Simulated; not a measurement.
## Neighbourhoods of single atoms in liquid Al2O3 at 2400 K (135 atoms)

Density of this cell: 2.92 g/cm³. The cell holds 135 atoms: 54 Al and 81 O. Cell: a = 11.608 Å, b = 11.608 Å, c = 11.608 Å, α = 90.0°, β = 90.0°, γ = 90.0°. 135 atoms (54 Al, 81 O) placed at random at 2.92 g/cm³, melted at 4500 K for 20 ps at fixed volume with the Morse and Coulomb pair potential with partial charges (Pedone, Malavasi, Menziani, Cormack and Segre, J. Phys. Chem. B 110, 11780 (2006)). Snapshot at the end of a hold of 20 ps at 2400 K and fixed volume. The starting density is a measured one.

Method: Kohn-Sham DFT, PBE, PAW (set soft_2), plane waves (cutoff 420 eV, Γ point, fermi-dirac smearing of 0.207 eV), at the geometry as built.

The whole cell was solved; only parts of it are printed.

Local excerpt of 34 atoms (numbers count through the whole input) about O74, which has 2 bonded neighbours where the commonest count for O is 3; x, y, z are measured from there.

| atom | x | y | z | distance (Å) | bonds | Löwdin charge (e) | Fx | Fy | Fz (eV/Å) |
| --- | --- | --- | --- | --- | --- | --- | --- | --- | --- |
| O74 | 0.00 | 0.00 | 0.00 | 0.00 | 2 | -0.82 | -0.31 | -0.63 | -0.12 |
| Al53 | -1.00 | 1.22 | 0.82 | 1.78 | 5 | 1.37 | 3.18 | 0.74 | -2.80 |
| Al18 | 0.02 | -0.64 | -1.79 | 1.90 | 4 | 1.34 | 0.39 | 5.16 | 5.40 |
| Al32 | 1.09 | -0.45 | 2.35 | 2.63 | 4 | 1.34 | -2.18 | -1.43 | 3.68 |
| O60 | -0.04 | 0.91 | -2.53 | 2.69 | 3 | -0.85 | -0.05 | 2.06 | -1.03 |
| O58 | 0.57 | 1.10 | 2.41 | 2.71 | 3 | -0.87 | -0.04 | -1.47 | -0.46 |
| O109 | 1.87 | -0.43 | -1.92 | 2.71 | 4 | -0.83 | -0.90 | 0.89 | 3.42 |
| O105 | -0.69 | -2.65 | 0.09 | 2.74 | 2 | -0.86 | -0.14 | 0.87 | -2.19 |
| O97 | 2.35 | -0.63 | 1.26 | 2.74 | 3 | -0.80 | 2.93 | -0.38 | -1.26 |
| O119 | -2.03 | 1.80 | -0.45 | 2.75 | 3 | -0.85 | 1.38 | 0.07 | -1.52 |
| Al5 | 0.89 | -2.66 | 0.42 | 2.83 | 3 | 1.39 | 1.13 | -0.11 | 2.05 |
| Al46 | 2.78 | 0.77 | 0.01 | 2.89 | 4 | 1.42 | -5.23 | -3.58 | -3.26 |
| O127 | -0.34 | -1.52 | 2.54 | 2.98 | 3 | -0.80 | 0.27 | -0.47 | 0.25 |
| O108 | -1.91 | 1.10 | 2.17 | 3.09 | 3 | -0.86 | -2.57 | -0.52 | 3.49 |
| O94 | 2.25 | 2.00 | -0.99 | 3.17 | 2 | -0.88 | -0.10 | 1.72 | 1.02 |
| O91 | 0.04 | -1.90 | -2.65 | 3.26 | 2 | -0.90 | 0.70 | -5.60 | -3.44 |
| Al49 | -1.64 | 1.59 | -2.38 | 3.30 | 6 | 1.33 | -0.50 | -1.51 | -0.40 |
| O76 | -0.22 | 3.16 | 1.10 | 3.35 | 3 | -0.86 | -1.44 | -4.21 | -0.98 |
| Al52 | 1.68 | 1.48 | -2.50 | 3.36 | 5 | 1.35 | 0.17 | -0.50 | -1.13 |
| O132 | -2.36 | -0.35 | -2.66 | 3.58 | 3 | -0.80 | -0.37 | -0.19 | 0.94 |
| Al26 | 0.65 | 2.70 | 2.47 | 3.72 | 6 | 1.35 | 2.33 | 3.93 | 3.08 |
| Al6 | -2.00 | -0.74 | 3.06 | 3.73 | 4 | 1.36 | 2.66 | 2.73 | 3.14 |
| Al4 | -2.20 | -3.01 | 0.65 | 3.78 | 5 | 1.39 | 1.02 | 2.56 | 4.16 |
| O103 | -2.99 | -1.47 | 2.04 | 3.90 | 3 | -0.83 | -3.61 | -3.58 | -4.65 |
| O117 | 2.30 | -3.14 | -0.37 | 3.91 | 3 | -0.81 | 1.95 | -1.68 | -0.78 |
| Al7 | 2.50 | -1.26 | -3.22 | 4.27 | 5 | 1.36 | 5.18 | -3.08 | 7.68 |
| O118 | 3.95 | 1.45 | 0.80 | 4.29 | 2 | -0.87 | 4.11 | 1.41 | 3.29 |
| O88 | -4.25 | 0.54 | -0.37 | 4.30 | 3 | -0.86 | -1.80 | 0.26 | 5.69 |
| Al34 | -3.90 | -0.02 | -1.82 | 4.31 | 5 | 1.32 | 0.78 | -2.52 | -5.39 |
| Al11 | -3.62 | 2.40 | -0.54 | 4.38 | 5 | 1.36 | -0.24 | -0.65 | -2.15 |
| O133 | -4.03 | -1.94 | -0.57 | 4.51 | 4 | -0.84 | 3.06 | -3.28 | -4.09 |
| O66 | -1.37 | 3.21 | -2.87 | 4.52 | 3 | -0.80 | 0.80 | 3.69 | -0.69 |
| Al25 | -0.21 | -3.24 | 3.27 | 4.61 | 4 | 1.31 | -1.64 | 1.10 | -0.52 |
| O82 | 1.34 | -3.79 | 2.28 | 4.62 | 3 | -0.78 | -0.85 | 0.90 | 0.65 |

The column of bonds counts only the pairs O-Al within 2.48 Å; other neighbours, such as metal atoms beside each other in a compound, aren't counted, and periodic images can show an atom twice.

A closer look about O65, which bears the longest force: 34 atoms, nearest first, numbered in the order of the input, with positions taken from that point.

| atom | x | y | z | distance (Å) | bonds | Löwdin charge (e) | Fx | Fy | Fz (eV/Å) |
| --- | --- | --- | --- | --- | --- | --- | --- | --- | --- |
| O65 | 0.00 | 0.00 | 0.00 | 0.00 | 3 | -0.85 | -3.01 | 2.09 | -10.22 |
| Al7 | 0.46 | -0.10 | 1.44 | 1.52 | 5 | 1.36 | 5.18 | -3.08 | 7.68 |
| Al12 | -1.53 | -0.41 | -1.00 | 1.87 | 4 | 1.30 | -0.92 | 0.12 | 1.54 |
| Al50 | 0.98 | 1.07 | -1.37 | 2.00 | 5 | 1.30 | -3.37 | 0.03 | -0.85 |
| O128 | 0.70 | -2.18 | 1.01 | 2.50 | 3 | -0.79 | -2.09 | -1.53 | 0.88 |
| O59 | -0.86 | 0.18 | -2.46 | 2.62 | 3 | -0.78 | 1.76 | 0.53 | -0.69 |
| O71 | 1.41 | 1.85 | 1.47 | 2.75 | 3 | -0.80 | -0.95 | 0.67 | -0.83 |
| O57 | 2.64 | 0.51 | -0.70 | 2.78 | 3 | -0.82 | -1.86 | 1.89 | -4.27 |
| O109 | -0.17 | 0.73 | 2.74 | 2.85 | 4 | -0.83 | -0.90 | 0.89 | 3.42 |
| O91 | -2.00 | -0.75 | 2.01 | 2.93 | 2 | -0.90 | 0.70 | -5.60 | -3.44 |
| O121 | -2.95 | 0.44 | -0.05 | 2.98 | 3 | -0.78 | -0.15 | -2.70 | -1.82 |
| O135 | 2.10 | -0.71 | 2.06 | 3.03 | 4 | -0.78 | 0.95 | 1.60 | 0.02 |
| Al39 | -0.28 | -3.05 | -0.23 | 3.07 | 4 | 1.30 | 4.90 | -0.34 | 0.89 |
| O113 | -1.83 | -2.66 | -0.45 | 3.26 | 3 | -0.81 | -3.80 | 3.26 | 1.63 |
| O102 | 0.67 | 3.06 | -1.00 | 3.29 | 3 | -0.79 | 3.80 | -3.59 | 0.47 |
| O90 | 0.34 | -2.81 | -1.75 | 3.32 | 2 | -0.86 | 1.30 | 0.71 | -2.83 |
| Al41 | 3.35 | 0.14 | 0.74 | 3.43 | 5 | 1.31 | 1.90 | -2.88 | 7.44 |
| Al52 | -0.36 | 2.64 | 2.17 | 3.43 | 5 | 1.35 | 0.17 | -0.50 | -1.13 |
| Al18 | -2.03 | 0.52 | 2.87 | 3.55 | 4 | 1.34 | 0.39 | 5.16 | 5.40 |
| Al37 | -2.17 | -2.35 | 1.54 | 3.55 | 4 | 1.34 | -0.69 | 2.39 | -3.43 |
| O60 | -2.08 | 2.07 | 2.14 | 3.63 | 3 | -0.85 | -0.05 | 2.06 | -1.03 |
| Al21 | 2.24 | 2.86 | 0.42 | 3.66 | 4 | 1.34 | -7.58 | 2.34 | 0.29 |
| O116 | -2.22 | 2.70 | -1.13 | 3.67 | 2 | -0.87 | 8.63 | 6.12 | -1.82 |
| O114 | 3.07 | -2.12 | 0.20 | 3.74 | 3 | -0.82 | 3.11 | 0.87 | -1.75 |
| O115 | 1.54 | 1.54 | -3.28 | 3.94 | 3 | -0.78 | -0.64 | 0.53 | 1.70 |
| Al22 | 2.34 | -2.79 | 1.61 | 3.98 | 5 | 1.28 | -3.36 | 4.10 | -3.28 |
| Al47 | -3.52 | 1.98 | -0.77 | 4.11 | 4 | 1.30 | -3.64 | -4.43 | -0.73 |
| Al48 | -0.79 | 3.97 | -1.18 | 4.22 | 5 | 1.31 | -1.11 | -3.51 | -1.70 |
| Al28 | 1.46 | -2.58 | -3.07 | 4.27 | 4 | 1.35 | 1.18 | 5.74 | 3.51 |
| O67 | 1.96 | -1.03 | -3.75 | 4.36 | 2 | -0.84 | 0.24 | -0.34 | 0.23 |
| Al33 | 3.75 | 0.66 | -2.14 | 4.37 | 3 | 1.32 | 1.47 | -2.09 | -1.58 |
| Al17 | -4.39 | -0.59 | 0.44 | 4.45 | 4 | 1.34 | -0.40 | 3.02 | 2.12 |
| O98 | -0.56 | 4.28 | 1.16 | 4.47 | 4 | -0.75 | -0.84 | 1.45 | -1.75 |
| O64 | -3.83 | -2.13 | 1.04 | 4.51 | 3 | -0.83 | -3.17 | -2.38 | -0.30 |

The column of bonds counts only the pairs O-Al within 2.48 Å; other neighbours, such as metal atoms beside each other in a compound, aren't counted, and periodic images can show an atom twice.

The surroundings of Al19, whose charge lies farthest from its element's mean, nearest first, numbered as they follow in the input and with coordinates relative to it.

| atom | x | y | z | distance (Å) | bonds | Löwdin charge (e) | Fx | Fy | Fz (eV/Å) |
| --- | --- | --- | --- | --- | --- | --- | --- | --- | --- |
| Al19 | 0.00 | 0.00 | 0.00 | 0.00 | 5 | 1.24 | 1.97 | 0.02 | 0.54 |
| O66 | 1.68 | -0.79 | 0.19 | 1.87 | 3 | -0.80 | 0.80 | 3.69 | -0.69 |
| O130 | -1.78 | 0.56 | -0.24 | 1.88 | 3 | -0.80 | 1.21 | 0.34 | 0.14 |
| O72 | 1.02 | 1.25 | -1.05 | 1.92 | 3 | -0.76 | -1.61 | 2.32 | 0.90 |
| O106 | -0.48 | -2.04 | 0.60 | 2.18 | 5 | -0.77 | -1.58 | 2.15 | 1.06 |
| O78 | -0.43 | 0.31 | 2.20 | 2.26 | 3 | -0.80 | 0.42 | -3.14 | -3.17 |
| Al15 | -1.10 | -2.13 | -1.17 | 2.67 | 4 | 1.33 | 0.34 | -1.31 | -1.36 |
| O80 | 0.53 | -2.24 | -1.54 | 2.77 | 3 | -0.84 | 0.83 | -1.34 | 1.90 |
| Al49 | 1.41 | -2.41 | 0.68 | 2.87 | 6 | 1.33 | -0.50 | -1.51 | -0.40 |
| O86 | -0.90 | -0.95 | -2.62 | 2.93 | 3 | -0.82 | -0.96 | 2.80 | 1.90 |
| Al27 | 0.01 | 2.91 | -0.78 | 3.02 | 4 | 1.31 | 2.48 | -0.55 | 1.30 |
| Al11 | -0.57 | -1.59 | 2.52 | 3.04 | 5 | 1.36 | -0.24 | -0.65 | -2.15 |
| Al10 | 0.66 | 1.35 | 2.88 | 3.25 | 4 | 1.39 | -1.77 | 2.01 | 2.37 |
| Al20 | -2.89 | 0.10 | -1.60 | 3.31 | 6 | 1.37 | 6.23 | 0.88 | -3.68 |
| Al45 | -2.54 | 1.98 | 0.87 | 3.34 | 5 | 1.38 | 0.25 | -1.61 | -2.68 |
| Al23 | 3.18 | 0.29 | -1.07 | 3.37 | 5 | 1.31 | -1.18 | -0.16 | 3.46 |
| O123 | -1.16 | 3.25 | 0.49 | 3.48 | 3 | -0.84 | 0.10 | -0.98 | -2.99 |
| O119 | 1.02 | -2.20 | 2.61 | 3.57 | 3 | -0.85 | 1.38 | 0.07 | -1.52 |
| O79 | -2.77 | -2.01 | -1.40 | 3.70 | 3 | -0.87 | 4.62 | 1.75 | -0.65 |
| O112 | -2.02 | 2.13 | 2.39 | 3.78 | 3 | -0.85 | 0.53 | 1.23 | 5.04 |
| O110 | -0.76 | 3.39 | -2.28 | 4.16 | 3 | -0.87 | 4.45 | -5.19 | 0.23 |
| Al47 | 1.58 | -3.18 | -2.38 | 4.27 | 4 | 1.30 | -3.64 | -4.43 | -0.73 |
| Al34 | -0.85 | -4.02 | 1.24 | 4.29 | 5 | 1.32 | 0.78 | -2.52 | -5.39 |
| O124 | -1.71 | -1.39 | 3.74 | 4.34 | 3 | -0.83 | -2.74 | 0.92 | 2.71 |
| O60 | 3.01 | -3.09 | 0.53 | 4.35 | 3 | -0.85 | -0.05 | 2.06 | -1.03 |
| O129 | -3.91 | 1.92 | -0.26 | 4.36 | 4 | -0.81 | -0.30 | 0.72 | 1.08 |
| O75 | 3.37 | 0.40 | -2.81 | 4.41 | 3 | -0.84 | 1.20 | -0.97 | 2.31 |
| O132 | 0.69 | -4.35 | 0.40 | 4.42 | 3 | -0.80 | -0.37 | -0.19 | 0.94 |
| O84 | 0.17 | 3.28 | 2.98 | 4.43 | 3 | -0.84 | -0.96 | -1.88 | -1.81 |
| O120 | 2.09 | 1.60 | 3.58 | 4.45 | 2 | -0.89 | 0.32 | 1.97 | -1.92 |
| O64 | 1.26 | 4.32 | -0.56 | 4.53 | 3 | -0.83 | -3.17 | -2.38 | -0.30 |
| O92 | -4.36 | -0.18 | -1.23 | 4.54 | 3 | -0.87 | -8.16 | -2.49 | 2.85 |
| O88 | -1.20 | -3.46 | 2.68 | 4.54 | 3 | -0.86 | -1.80 | 0.26 | 5.69 |
| Al51 | -1.79 | -1.34 | -3.98 | 4.57 | 5 | 1.30 | -2.72 | -1.28 | -0.98 |
| O61 | -2.33 | -3.96 | 0.36 | 4.61 | 2 | -0.83 | -0.51 | -0.79 | -2.32 |
| Al24 | -1.13 | 4.01 | 1.99 | 4.61 | 4 | 1.41 | -1.09 | -1.37 | 2.28 |
| O98 | 4.53 | -0.88 | -0.45 | 4.64 | 4 | -0.75 | -0.84 | 1.45 | -1.75 |
| O116 | 2.88 | -2.46 | -2.74 | 4.67 | 2 | -0.87 | 8.63 | 6.12 | -1.82 |
| O55 | -3.05 | 0.52 | -3.58 | 4.73 | 3 | -0.82 | 0.63 | -2.83 | 2.53 |
| O85 | 3.42 | 3.12 | 1.07 | 4.75 | 2 | -0.85 | 2.14 | -4.22 | 3.18 |
| Al1 | 0.54 | 3.30 | -3.41 | 4.78 | 4 | 1.37 | 0.42 | 1.02 | -4.47 |
| O95 | 0.17 | 0.96 | 4.71 | 4.81 | 3 | -0.83 | -0.57 | 0.67 | -0.35 |
| Al44 | 2.39 | 0.82 | -4.10 | 4.82 | 4 | 1.44 | 1.98 | 1.85 | -1.48 |
| Al21 | -4.27 | -2.30 | -1.19 | 4.99 | 4 | 1.34 | -7.58 | 2.34 | 0.29 |
| Al30 | -1.22 | -0.08 | 4.85 | 5.00 | 4 | 1.38 | -0.79 | 1.92 | 0.32 |
| Al37 | 2.92 | 4.10 | -0.07 | 5.03 | 4 | 1.34 | -0.69 | 2.39 | -3.43 |

The column of bonds counts only the pairs O-Al within 2.48 Å; other neighbours, such as metal atoms beside each other in a compound, aren't counted, and periodic images can show an atom twice.

Local excerpt of 25 atoms (numbers count through the whole input) about Al2, picked at random; x, y, z are measured from there.

| atom | x | y | z | distance (Å) | bonds | Löwdin charge (e) | Fx | Fy | Fz (eV/Å) |
| --- | --- | --- | --- | --- | --- | --- | --- | --- | --- |
| Al2 | 0.00 | 0.00 | 0.00 | 0.00 | 4 | 1.39 | -2.37 | -5.46 | 0.79 |
| O134 | 1.08 | 1.07 | -0.41 | 1.57 | 3 | -0.85 | 2.07 | 4.66 | -1.76 |
| O62 | -1.26 | 0.48 | 1.00 | 1.67 | 3 | -0.84 | -1.46 | 2.43 | 1.87 |
| O95 | -0.50 | -1.52 | -0.86 | 1.82 | 3 | -0.83 | -0.57 | 0.67 | -0.35 |
| O68 | 0.96 | -0.21 | 1.71 | 1.97 | 3 | -0.83 | -0.09 | -0.83 | 0.96 |
| O120 | 1.42 | -0.88 | -1.99 | 2.60 | 2 | -0.89 | 0.32 | 1.97 | -1.92 |
| O84 | -0.50 | 0.79 | -2.59 | 2.75 | 3 | -0.84 | -0.96 | -1.88 | -1.81 |
| Al1 | -0.13 | 0.82 | 2.63 | 2.76 | 4 | 1.37 | 0.42 | 1.02 | -4.47 |
| Al4 | 0.18 | 2.12 | -1.86 | 2.83 | 5 | 1.39 | 1.02 | 2.56 | 4.16 |
| Al10 | -0.01 | -1.13 | -2.69 | 2.92 | 4 | 1.39 | -1.77 | 2.01 | 2.37 |
| Al25 | 2.17 | 1.88 | 0.76 | 2.97 | 4 | 1.31 | -1.64 | 1.10 | -0.52 |
| Al44 | 1.73 | -1.67 | 1.94 | 3.09 | 4 | 1.44 | 1.98 | 1.85 | -1.48 |
| O69 | 0.70 | 2.28 | 2.10 | 3.17 | 2 | -0.79 | 1.71 | 0.81 | -0.07 |
| Al31 | -2.57 | 1.82 | 0.66 | 3.21 | 4 | 1.31 | 0.61 | -1.20 | 4.54 |
| Al30 | -1.88 | -2.56 | -0.72 | 3.26 | 4 | 1.38 | -0.79 | 1.92 | 0.32 |
| O83 | 3.01 | -1.40 | 0.40 | 3.35 | 4 | -0.84 | -3.66 | -0.66 | 1.72 |
| O63 | -2.73 | 1.71 | -0.99 | 3.37 | 2 | -0.81 | -1.57 | -1.83 | -2.92 |
| Al54 | 2.60 | -1.77 | -1.37 | 3.43 | 5 | 1.38 | 0.69 | 1.44 | 0.61 |
| O96 | -3.15 | -1.38 | -0.37 | 3.45 | 3 | -0.82 | -1.70 | 1.50 | 0.86 |
| O100 | 1.26 | -3.00 | 1.18 | 3.47 | 3 | -0.87 | -0.17 | -3.20 | -1.39 |
| O103 | -0.60 | 3.65 | -0.47 | 3.73 | 3 | -0.83 | -3.61 | -3.58 | -4.65 |
| O125 | -1.45 | -3.44 | 0.68 | 3.79 | 3 | -0.85 | 1.31 | -1.58 | 1.47 |
| O105 | 1.69 | 2.48 | -2.42 | 3.85 | 2 | -0.86 | -0.14 | 0.87 | -2.19 |
| O82 | 3.72 | 1.33 | -0.23 | 3.96 | 3 | -0.78 | -0.85 | 0.90 | 0.65 |
| Al36 | -3.64 | -0.01 | -1.65 | 4.00 | 4 | 1.30 | 4.69 | -0.09 | 0.92 |

The column of bonds counts only the pairs O-Al within 2.48 Å; other neighbours, such as metal atoms beside each other in a compound, aren't counted, and periodic images can show an atom twice.

Neighbours are counted within 2.48 Å (O-Al).

Length of the force by element and coordination:

| element | coordination | atoms | mean length of the force (eV/Å) | spread | least | most |
| --- | --- | --- | --- | --- | --- | --- |
| Al | all | 54 | 4.21 | 2.00 | 1.22 | 9.76 |
| Al | 3 | 3 | 2.19 | 0.737 | 1.22 | 3.01 |
| Al | 4 | 29 | 4.34 | 1.81 | 1.80 | 7.94 |
| Al | 5 | 19 | 4.23 | 2.17 | 1.25 | 9.76 |
| Al | 6 | 3 | 4.81 | 2.36 | 1.64 | 7.29 |
| O | all | 81 | 3.45 | 2.06 | 0.476 | 10.9 |
| O | 2 | 15 | 3.61 | 2.55 | 0.476 | 10.7 |
| O | 3 | 57 | 3.47 | 2.00 | 0.600 | 10.9 |
| O | 4 | 8 | 3.10 | 1.43 | 1.33 | 6.07 |
| O | 5 | 1 | 2.87 | 0 | 2.87 | 2.87 |

Löwdin charges by element and coordination (they lack the spilled electrons, 0.042 e an atom on average):

| element | coordination | atoms | mean charge (e) | spread | least | most |
| --- | --- | --- | --- | --- | --- | --- |
| Al | all | 54 | 1.34 | 0.0398 | 1.24 | 1.44 |
| Al | 3 | 3 | 1.35 | 0.0278 | 1.32 | 1.39 |
| Al | 4 | 29 | 1.35 | 0.0374 | 1.30 | 1.44 |
| Al | 5 | 19 | 1.33 | 0.0429 | 1.24 | 1.39 |
| Al | 6 | 3 | 1.35 | 0.0192 | 1.33 | 1.37 |
| O | all | 81 | -0.826 | 0.0328 | -0.895 | -0.752 |
| O | 2 | 15 | -0.850 | 0.031 | -0.895 | -0.787 |
| O | 3 | 57 | -0.823 | 0.0298 | -0.874 | -0.755 |
| O | 4 | 8 | -0.812 | 0.0317 | -0.845 | -0.752 |
| O | 5 | 1 | -0.766 | 0 | -0.766 | -0.766 |

The force components of 2.5 eV/Å r.m.s. hold both thermal displacement and the mismatch between the potential that made the cell and DFT. The network of bonds at the start is that of the classical potential that made the cell, and needn't be the one that DFT or experiment would give. Only the Γ point is sampled, in a cell whose shortest periodic width is 12 Å. The Löwdin charges lack the electrons that the projection spills, 0.042 e an atom on average.

Run time: 11 s on 8 threads of Intel Xeon Platinum 8488C (Sapphire Rapids), shared host (SCF and DOS, PBE, Al2O3, 135 atoms, k-mesh 1×1×1, cutoff 420 eV).

[Hosts, paths, dates, database ids (printed as entryN), source tags and the programs' standing remarks are cut or masked in the printed files.]
